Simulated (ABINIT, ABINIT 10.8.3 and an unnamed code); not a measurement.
# Do two plane-wave codes agree on ZnGa2S4 (P-42m)?

Aim: repeat a many-body step on ZnGa2S4 (P-42m) in a second program.

Calculated with ABINIT 10.8.3 and the unnamed code; LDA and many-body steps on it, plane waves.

**1. The starting structure**

It takes space group P-42m (No. 111, tetragonal). The conventional cell has a = 5.195 Å, b = 5.195 Å, c = 5.369 Å, α = 90.00°, β = 90.00°, γ = 90.00°. Zn has 4 S at 2.33 Å nearest. Nearest to Ga lie 4 S at 2.29 Å. Nearest to S lie 2 Ga at 2.29 Å and 1 Zn at 2.33 Å. Farther neighbours and most contacts between anions are not listed.

As a file:

```cif
data_structure
_symmetry_space_group_name_H-M 'P 1'
_symmetry_Int_Tables_number 1
_cell_length_a 5.1945
_cell_length_b 5.1945
_cell_length_c 5.3687
_cell_angle_alpha 90.000
_cell_angle_beta 90.000
_cell_angle_gamma 90.000
_cell_volume 144.86
loop_
_atom_site_label
_atom_site_type_symbol
_atom_site_fract_x
_atom_site_fract_y
_atom_site_fract_z
_atom_site_occupancy
Zn1 Zn 0.00000 0.00000 0.00000 1
Ga2 Ga 0.00000 0.50000 0.50000 1
Ga3 Ga 0.50000 0.00000 0.50000 1
S4 S 0.73767 0.73767 0.24476 1
S5 S 0.26233 0.26233 0.24476 1
S6 S 0.26233 0.73767 0.75524 1
S7 S 0.73767 0.26233 0.75524 1
```

The cell and positions are those that the Materials Project relaxed with its own functionals (PBE, PBE+U or r2SCAN), kept fixed.

**2. Empty states on the mesh, 2×2×2 mesh, 407 bands**

This step: ABINIT 10.8.3; DFT, LDA, plane waves, norm-conserving pseudopotentials.

The sums over transitions need many empty states on a uniform mesh; this step solves for them.

Contents of run.abi:

```
acell 3*1.0 Angstrom
rprim 
  5.194523920000 0.000000000000 0.000000000000
  0.000000000000 5.194523920000 0.000000000000
  0.000000000000 0.000000000000 5.368694140000
ntypat 3
znucl 30 31 16
natom 7
typat 1 2 2 3 3 3 3
xred 
  0.000000000000 0.000000000000 0.000000000000
  0.000000000000 0.500000000000 0.500000000000
  0.500000000000 0.000000000000 0.500000000000
  0.737674620000 0.737674620000 0.244756070000
  0.262325380000 0.262325380000 0.244756070000
  0.262325380000 0.737674620000 0.755243930000
  0.737674620000 0.262325380000 0.755243930000
pp_dirpath "pseudos"
pseudos "Zn.upf, Ga.upf, S.upf"
ecut 45
ngkpt 2 2 2
nshiftk 1
shiftk 0 0 0
kptopt 1
chksymbreak 0
iscf -2
irdden 1
istwfk *1
nband 407
nbdbuf 36
tolwfr 1e-09
nstep 60
prtvol 0
indata_prefix "in"
outdata_prefix "out"
tmpdata_prefix "tmp"
```

The run is started by

```sh
OMP_NUM_THREADS=1 mpirun -n 4 abinit run.abi > log
```

Numbers of over 12 decimals in the logs are rounded to 6 here.

The program printed:

```text
.Version 10.8.3 of ABINIT. v10.8.2 released Aug 2026.

 Symmetries : space group P-4 2 m (#111); Bravais tP (primitive tetrag.)
[... echo of the input left out ...]
== DATASET  1 ==================================================================
-   mpi_nproc: 4, omp_nthreads: 1 (-1 if OMP is not activated)

--- !DatasetInfo
iteration_state: {dtset: 1, }
dimensions: {natom: 7, nkpt: 6, mband: 407, nsppol: 1, nspinor: 1, nspden: 1, mpw: 14128, }
cutoff_energies: {ecut:  45.0, pawecutdg:  -1.0, }
[...]
3.57518    3.59624    3.60123    3.64124    3.64681    3.64682    3.64862    3.65527
   3.65528    3.66480    3.67449    3.67457    3.68940    3.68963    3.70035    3.70204
   3.70229    3.70626    3.70688    3.71120    3.73589    3.74326    3.74815
 prteigrs : prtvol=0 or 1, do not print more k-points.

== END DATASET(S) ==============================================================
================================================================================

 -outvars: echo values of variables after computation  --------
            nband         407
             nkpt           6
          spgroup         111
 [... the other variables as echoed above ...]

 Calculation completed.
```

This step gave:

```yaml
gap: 1.823 eV
k_of_the_valence_top: 0, 0, 0
k_of_the_conduction_bottom: 0, 0, 0
least_direct_gap: 1.823 eV
k_points_computed: 6
lowest_point_of_the_top_converged_band_above_the_valence_top: 90.9356 eV
```

On this mesh the gap is 1.823 eV.

The density comes from a self-consistent run that is not shown.

**3. Screening, 2×2×2 mesh, 177 bands, screening to 141.5 eV**

The RPA dielectric matrix is built and inverted for each q.

This step: RPA screening on LDA, plane waves, norm-conserving pseudopotentials.

run.abi: that of step 2 with these lines changed.

```diff
@@ -25,10 +25,11 @@
 chksymbreak 0
-iscf -2
-irdden 1
 istwfk *1
-nband 407
-nbdbuf 36
-tolwfr 1e-09
-nstep 60
-prtvol 0
+occopt 1
+irdwfk 1
+optdriver 3
+nband 177
+ecuteps 5.2
+inclvkb 2
+awtr 1
+symchi 1
 indata_prefix "in"
```

The program printed:

```text
.Version 10.8.3 of ABINIT. v10.8.2 released Aug 2026.

 Symmetries : space group P-4 2 m (#111); Bravais tP (primitive tetrag.)
[... echo of the input left out ...]
== DATASET  1 ==================================================================
-   mpi_nproc: 4, omp_nthreads: 1 (-1 if OMP is not activated)

--- !DatasetInfo
iteration_state: {dtset: 1, }
dimensions: {natom: 7, nkpt: 6, mband: 177, nsppol: 1, nspinor: 1, nspden: 1, mpw: 14128, }
cutoff_energies: {ecut:  45.0, pawecutdg:  -1.0, }
electrons: {nelect:   8.60000000E+01, charge:   0.00000000E+00, occopt:   1.00000000E+00, tsmear:   1.00000000E-02, }

 SCREENING: Calculation of the susceptibility and dielectric matrices

 Based on a program developped by R.W. Godby, V. Olevano, G. Onida, and L. Reining.
 Incorporated in ABINIT by V. Olevano, G.-M. Rignanese, and M. Torrent.
.Using double precision arithmetic ; gwpc =  8

[... cell and pseudopotentials left out ...]
--------------------------------------------------------------------------------

 ==== K-mesh for the wavefunctions ====
 Number of points in the irreducible wedge :     6
[... list of points left out ...]
 Together with  8 symmetry operations and time-reversal symmetry
 yields     8 points in the full Brillouin Zone.

 ==== Q-mesh for the screening function ====
 Number of points in the irreducible wedge :     6
[... list of points left out ...]
 Together with  8 symmetry operations and time-reversal symmetry
 yields     8 points in the full Brillouin Zone.

 setmesh: FFT mesh size selected  =    40x   40x   45
          total number of points  =        72000

 vcoul_init : cutoff-mode = AUXILIARY_FUNCTION
 q-points for optical limit:   1
     1)      0.000010    0.000020    0.000030

- screening: taking advantage of time-reversal symmetry
- Maximum band index for partially occupied states nbvw = 43
- Remaining bands to be divided among processors   nbcw = 134
- Number of bands treated by each node ~33

 Number of electrons calculated from density =   86.0000; Expected =   86.0000
 average of density, n =  0.087971
 r_s =    1.3948
 omega_plasma =   28.6106 [eV]

 calculating chi0 at frequencies [eV] :
  1    0.000000E+00    0.000000E+00
  2    0.000000E+00    2.861057E+01

--------------------------------------------------------------------------------
  q-point number  1        q = ( 0.000000, 0.000000, 0.000000) [r.l.u.]
--------------------------------------------------------------------------------
[... chi0 elements left out ...]
 For q-point:  0.000010 0.000020 0.000030
  dielectric constant =   9.4497
  dielectric constant without local fields =  10.7560

  Average fulfillment of the sum rule on Im[epsilon] for q-point    1 :     35.73  [%]
[... wings left out ...]
  q-point number  2        q = ( 0.500000, 0.000000, 0.000000) [r.l.u.]
--------------------------------------------------------------------------------
[... chi0 elements left out ...]
  Average fulfillment of the sum rule on Im[epsilon] for q-point    2 :     38.55  [%]

 [... 4 further q-points ...]
```

Numbers from this step:

```yaml
eps_infinity_with_local_fields_on_this_mesh_along_the_program_s_q_direction: 9.450
the_same_without_local_fields: 10.76
plasma_frequency: 28.61 eV
plane_waves_in_the_screening_matrix: 539
```

Local fields lower ε∞ by 12 %. On a Γ-centred mesh this coarse the value itself is usually too large, while a short band sum pulls it down.

**4. ABINIT, norm-conserving, Godby-Needs plasmon pole**

The self-energy is evaluated for the states that the input lists, and the levels follow from it, in one-shot runs by the linearised quasiparticle equation.

This step: G0W0 on LDA, plane waves, norm-conserving pseudopotentials.

run.abi: that of step 3 with these lines changed.

```diff
@@ -28,8 +28,15 @@
 irdwfk 1
-optdriver 3
+optdriver 4
 nband 177
+gwcalctyp 0
+ecutsigx 45
+symsigma 1
+nkptgw 1
+kptgw 
+  0.0000000000 0.0000000000 0.0000000000
+bdgw 
+  42 45
 ecuteps 5.2
-inclvkb 2
-awtr 1
-symchi 1
+irdscr 1
+ppmodel 1
 indata_prefix "in"
```

The program printed:

```text
.Version 10.8.3 of ABINIT. v10.8.2 released Aug 2026.

 Symmetries : space group P-4 2 m (#111); Bravais tP (primitive tetrag.)
[... echo of the input left out ...]
== DATASET  1 ==================================================================
-   mpi_nproc: 4, omp_nthreads: 1 (-1 if OMP is not activated)

--- !DatasetInfo
iteration_state: {dtset: 1, }
dimensions: {natom: 7, nkpt: 6, mband: 177, nsppol: 1, nspinor: 1, nspden: 1, mpw: 14128, }
cutoff_energies: {ecut:  45.0, pawecutdg:  -1.0, }
electrons: {nelect:   8.60000000E+01, charge:   0.00000000E+00, occopt:   1.00000000E+00, tsmear:   1.00000000E-02, }

 SIGMA: Calculation of the GW corrections

 Based on a program developped by R.W. Godby, V. Olevano, G. Onida, and L. Reining.
 Incorporated in ABINIT by V. Olevano, G.-M. Rignanese, and M. Torrent.
.Using double precision arithmetic ; gwpc =  8

[... cell and pseudopotentials left out ...]
--------------------------------------------------------------------------------

 ==== K-mesh for the wavefunctions ====
 Number of points in the irreducible wedge :     6
[... list of points left out ...]
 Together with  8 symmetry operations and time-reversal symmetry
 yields     8 points in the full Brillouin Zone.

 ==== Q-mesh for screening function ====
 Number of points in the irreducible wedge :     6
[... list of points left out ...]
 Together with  8 symmetry operations and time-reversal symmetry
 yields     8 points in the full Brillouin Zone.

 vcoul_init : cutoff-mode = AUXILIARY_FUNCTION
 q-points for optical limit:   1
     1)      0.000010    0.000020    0.000030
 setmesh: FFT mesh size selected  =    60x   60x   64
          total number of points  =       230400

 Number of electrons calculated from density =   86.0000; Expected =   86.0000
 average of density, n =  0.087971
 r_s =    1.3948
 omega_plasma =   28.6106 [eV]

 === KS Band Gaps ===
  >>>> For spin  1
   Minimum direct gap =   1.8234 [eV], located at k-point      :   0.0000  0.0000  0.0000
   Fundamental gap    =   1.8234 [eV], Top of valence bands at :   0.0000  0.0000  0.0000
                                       Bottom of conduction at :   0.0000  0.0000  0.0000
 SIGMA fundamental parameters:
 PLASMON POLE MODEL  1
 number of plane-waves for SigmaX                14063
 number of plane-waves for SigmaC and W            539
 number of plane-waves for wavefunctions         14063
 number of bands                                   177
 number of independent spin polarizations            1
 number of spinorial components                      1
 number of k-points in IBZ                           6
 number of q-points in IBZ                           6
 number of symmetry operations                       8
 number of k-points in BZ                            8
 number of q-points in BZ                            8
 number of frequencies for dSigma/dE                 9
 frequency step for dSigma/dE [eV]                0.25
 number of omega for Sigma on real axis              0
 max omega for Sigma on real axis  [eV]           0.00
 zcut for avoiding poles [eV]                     0.10

 EPSILON^-1 parameters (SCR file):
 dimension of the eps^-1 matrix on file            539
 dimension of the eps^-1 matrix used               539
 number of plane-waves for wavefunctions         14063
 number of bands                                   177
 number of q-points in IBZ                           6
 number of frequencies                               2
 number of real frequencies                          1
 number of imag frequencies                          1

 matrix elements of self-energy operator (all in [eV])

 Perturbative Calculation

--- !SelfEnergy_ee
iteration_state: {dtset: 1, }
kpoint     : [   0.000,    0.000,    0.000, ]
spin       : 1
KS_gap     :    1.823
QP_gap     :    3.245
Delta_QP_KS:    1.422
data: !SigmaeeData |
     Band     E0 <VxcDFT>   SigX SigC(E0)      Z dSigC/dE  Sig(E)    E-E0       E
       42   3.400 -14.285 -17.205   2.333   0.780  -0.281 -14.743  -0.458   2.942
       43   3.400 -14.285 -17.205   2.333   0.780  -0.281 -14.743  -0.458   2.942
       44   5.223 -12.766  -8.089  -3.475   0.802  -0.246 -11.802   0.964   6.187
       45   6.071 -12.598  -8.014  -3.366   0.807  -0.240 -11.616   0.982   7.053

== END DATASET(S) ==============================================================
================================================================================

 -outvars: echo values of variables after computation  --------
           etotal      0.0000000000E+00
            nband         177
             nkpt           6
          spgroup         111
 [... the other variables as echoed above ...]

 Calculation completed.
```

Numbers from this step:

* G0W0 gap on the points computed: 3.245 eV
* starting gap on the mesh: 1.823 eV
* k of the valence top: 0, 0, 0
* k of the conduction bottom: 0, 0, 0
* Z at the valence top: 0.78
* Z at the conduction bottom: 0.802
* least direct G0W0 gap on the computed points: 3.245 eV

The gap on the mesh goes from 1.82 eV to 3.25 eV, a correction of +1.42 eV.

**5. The unnamed code, norm-conserving, Godby-Needs plasmon pole**

This step: unnamed code; G0W0 on LDA, plane waves, norm-conserving pseudopotentials.

G0W0 replaces the xc potential by the self-energy, built once from these orbitals. Only a window of levels is corrected, while the sums run over the empty bands that the input names.

Contents of input.yaml:

```yaml
crystal:
  lattice:
    - [5.19452392, 0.0, 0.0]
    - [0.0, 5.19452392, 0.0]
    - [0.0, 0.0, 5.36869414]
  atoms:
    - { symbol: Zn, position: [0.0, 0.0, 0.0] }
    - { symbol: Ga, position: [0.0, 0.5, 0.5] }
    - { symbol: Ga, position: [0.5, 0.0, 0.5] }
    - { symbol: S, position: [0.73767462, 0.73767462, 0.24475607] }
    - { symbol: S, position: [0.26232538, 0.26232538, 0.24475607] }
    - { symbol: S, position: [0.26232538, 0.73767462, 0.75524393] }
    - { symbol: S, position: [0.73767462, 0.26232538, 0.75524393] }
kpoints:
  mp_grid: { grid: [2, 2, 2] }
hamiltonian:
  xc: lda
  pseudopotentials: { kind: nc, accuracy: stringent }
scf:
  occupations: { method: fixed }
gw:
  n_empty_bands: 134
  ecut_chi: 141.5
  qp_bands: [v2, c2]
  qp_kpoints: [[0.0, 0.0, 0.0]]
  screening: { model: godby_needs }
  pair_densities: pseudo
  plasmon_pole_fit_frequency: 28.6106
basis:
  ecutwfc: 1224.51
```

The run is started by

```sh
dft run input.yaml --threads 4 --pin off --max-ram 18432MiB --backend cpu --events-out ev --progress --plain --runs-dir out
```

The program printed:

```text
Warning: basis.ecutwfc = 1224.51 eV is below the records' recommended 1551.049016 eV, and the density's cutoff is lower with it unless basis.ecutrho_ratio is high enough to keep the records' density cutoff: compare with a run at a higher cutoff
Engine: dft, aarch64-unknown-linux-gnu
Pseudopotentials: kind: nc
Pseudopotential: Zn, nc, valence charge 20, recommended cutoff 1142.878222 eV (normal), Zn.nc.paw (PseudoDojo's, or run here from an input of PseudoDojo's; its table is named by hamiltonian.pseudopotentials.accuracy)
Pseudopotential: Ga, nc, valence charge 21, recommended cutoff 1551.049016 eV (normal), Ga.nc.paw (PseudoDojo's, or run here from an input of PseudoDojo's; its table is named by hamiltonian.pseudopotentials.accuracy)
Pseudopotential: S, nc, valence charge 6, recommended cutoff 734.707429 eV (normal), S.nc.paw (PseudoDojo's, or run here from an input of PseudoDojo's; its table is named by hamiltonian.pseudopotentials.accuracy)
Functional definition: SPW92
  exchange = slater_x
  correlation = pw_c
Crystal: 7 atoms, lattice volume = 144.864 Å³
Basis set: ecut = 1224.51 eV, 14063 PW (Γ)
Bands: 52, of which v1, the nominal top of the filled ones, is band 43 counted from 1 (42 counted from 0)
Symmetry: 8 space group operations
Space group: P-42m (ITA 111), of the structure as read, at distance tolerance 5.3e-5 Å
k-points: 6 of 8
Non-local potential: Zn, projectors of the file, l = 0: 2, l = 1: 2, l = 2: 2
Non-local potential: Ga, projectors of the file, l = 0: 2, l = 1: 2, l = 2: 2
Non-local potential: S, projectors of the file, l = 0: 2, l = 1: 2, l = 2: 2
Initial density: superposition of atomic densities (chi_scale 0.1, normalization cell, long waves kept (reshape's long-wave potential 0.06 eV rms))
Initial wavefunctions: pseudopotential atomic-orbital guess
Functional: x = slater, c = lda
SCF iter   1: F=—  HF=-20388.026506 eV  |F-HF|=—  |Δ(HF+E_count)|=         —  Δρ=5.26e-2  dr2=2.65e0  ethr=3.10e-3  ⟨swp⟩=5.0  Hψ=1060  notcnv=0  defer=32
preconditioner: auto → Resta (q_TF=auto, 2.501 Å⁻¹)  ε∞=4.0  [insulator: Δε(μ)=1.831 eV  Ē_g=14.011 eV  n_scr=32 (ndim 8)  ℏωp=24.3 eV  f_vac=0.005  ε∞_Penn≈4.0]
SCF iter   2: F=—  HF=-20387.287147 eV  |F-HF|=—  |Δ(HF+E_count)|=   7.39e-1  Δρ=2.10e-2  dr2=5.09e-1  ethr=3.08e-3  ⟨swp⟩=2.2  Hψ=446  notcnv=0  defer=40
SCF iter   3: F=—  HF=-20387.150525 eV  |F-HF|=—  |Δ(HF+E_count)|=   1.37e-1  Δρ=5.93e-3  dr2=5.14e-2  ethr=5.92e-4  ⟨swp⟩=2.7  Hψ=433  notcnv=0  defer=42
SCF iter   4: F=—  HF=-20387.141047 eV  |F-HF|=—  |Δ(HF+E_count)|=   9.48e-3  Δρ=1.50e-3  dr2=2.52e-3  ethr=5.98e-5  ⟨swp⟩=2.5  Hψ=413  notcnv=0  defer=42
SCF iter   5: F=—  HF=-20387.141511 eV  |F-HF|=—  |Δ(HF+E_count)|=   4.64e-4  Δρ=4.71e-4  dr2=2.46e-4  ethr=2.93e-6  ⟨swp⟩=2.0  Hψ=433  notcnv=0  defer=42
SCF iter   6: F=—  HF=-20387.141588 eV  |F-HF|=—  |Δ(HF+E_count)|=   7.73e-5  Δρ=1.18e-4  dr2=1.31e-5  ethr=2.86e-7  ⟨swp⟩=2.0  Hψ=554  notcnv=0  defer=41
SCF iter   7: F=—  HF=-20387.141592 eV  |F-HF|=—  |Δ(HF+E_count)|=   3.77e-6  Δρ=3.16e-5  dr2=7.60e-7  ethr=1.52e-8  ⟨swp⟩=2.3  Hψ=538  notcnv=0  defer=32
SCF iter   8: F=-20387.141592 eV  HF=-20387.141592 eV  |F-HF|=4.92e-8  |Δ(HF+E_count)|=   5.86e-8  Δρ=1.24e-5  dr2=8.82e-8  ethr=1.16e-10  ⟨swp⟩=12.8  Hψ=1430  notcnv=0
SCF 1 converged in 8 iterations: F = -20387.141592 eV  dr2 = 8.82e-8
NSCF: frozen V_eff on 6 k-points
G₀W₀ screening: q 1/6
[... further progress lines ...]
SCF converged after 8 iterations
Free energy (F): -20387.141592 eV
Harris-Foulkes:  -20387.141592 eV  (|F-HF|=4.92e-8)
Internal energy: -20387.141592 eV  (E = F + TS)
E sigma→0 (E₀):  -20387.141592 eV
Fermi energy:    6.355639 eV
--- Per-component energies (eV) ---
  E_band       = -2381.183858
  E_kinetic    = 9467.797521
  E_local      = -23728.214844  (includes V_loc(G=0)·N_el)
  E_nonlocal   = -4370.594740
  E_hartree    = 9411.295488
  E_xc         = -2321.553179
  E_vxc        = -2572.729182  (∫ρ·V_xc dr)
  E_ewald      = -8845.871838
  E_smearing   = -0.000000  (= −TS)
  E_closure    = 0.000000  (closes the sum)
  Σ components = -20387.141592   (vs F -20387.141592, Δ=0.00e0)
--- Band table (eV; the first three rows and the last of 6) ---
  k-point 0: bands = [... 39 lower, 4.8121, 6.2228, 6.3556, 6.3556, 8.1594, 9.0088, 9.1941, 9.3660, ... 5 higher]
  k-point 1: bands = [... 39 lower, 4.4245, 4.4675, 5.7304, 5.7304, 9.7111, 9.7448, 11.0397, 11.4561, ... 5 higher]
  k-point 2: bands = [... 39 lower, 4.7892, 4.7963, 5.3558, 5.5639, 10.1462, 10.2009, 10.4906, 11.1586, ... 5 higher]
  k-point 5: bands = [... 39 lower, 5.3523, 5.9412, 6.1957, 6.1957, 8.4933, 8.4933, 9.5069, 11.7791, ... 5 higher]
--- G₀W₀: ω_p = 28.6106 eV, 8 q-points, 134 empty bands' worth ---
  eigenvalues of the whole cell's RPA ε∞ on this k-mesh (on a slab, of 1 + 4πα/V) = 9.2865, 9.5492, 9.5492; static W/v taken at q = 0 is 0.105659
  GN-PPA: 520900/2466149 pairs with Re ω̃² < 0 across q-mesh
  bands read: the sum over 177 bands ends inside a degenerate multiplet in 2 slots, whose members it reads at an even weight; the widest, k=1: bands 177 to 178 (counted from 1) at 1/2 each
    ik  band        ε_KS         Σx   Σc(E_QP)       V_xc       Z   E_QP_lin       E_QP  E_QP is
     0    42      6.3556   -17.5777     2.6875   -14.2701  0.7736     5.7329     5.7355  root
     0    43      6.3556   -17.5777     2.6875   -14.2701  0.7736     5.7329     5.7355  root
     0    44      8.1594    -8.0998    -3.8600   -12.7687  0.7964     8.9725     8.9683  root
     0    45      9.0088    -8.0146    -3.7446   -12.5882  0.8002     9.8422     9.8378  root
```

Elapsed: 22 s, on 4 threads; peak memory 1.6 GiB; 87 s of CPU time.

Numbers from this step:

| Quantity | Value |
| --- | --- |
| G0W0 gap on the points computed | 3.233 eV |
| starting gap on the mesh | 1.804 eV |
| Z at the valence top | 0.7736 |
| Z at the conduction bottom | 0.7964 |
| k of the valence top | 0, 0, 0 |
| k of the conduction bottom | 0, 0, 0 |
| gap by the linearised equation | 3.240 eV |

Against G0W0 in ABINIT (2×2×2 mesh, 177 bands, screening to 141.5 eV, Godby-Needs plasmon pole), the gap moves by −0.012 eV.

(Part 1 of 2 ends here.)

[Paths, hosts, dates, memory and timing lines, banners, echoed tables and standing remarks are left out of the program output.]

[Logs are printed without paths, hosts, clocks, repeated set-up lines and the standing remarks that a program may print on its own settings, such as how far it seeks lower states.]

[Runs of the session that timed out or met a known fault of the program may be left out.]

[Hosts, paths, dates, database ids (printed as entryN), source tags and the programs' standing remarks are cut or masked in the printed files.]

[G0W0 gaps are taken among the corrected bands and points alone; a level outside them can change the order at an edge.]

[Where the unnamed code stands beside ABINIT at settings called matched, ABINIT's density can come from a denser mesh and the files from another edition; pairs whose starting gaps differed by over 0.03 eV were left out, so agreement reads better than it is.]
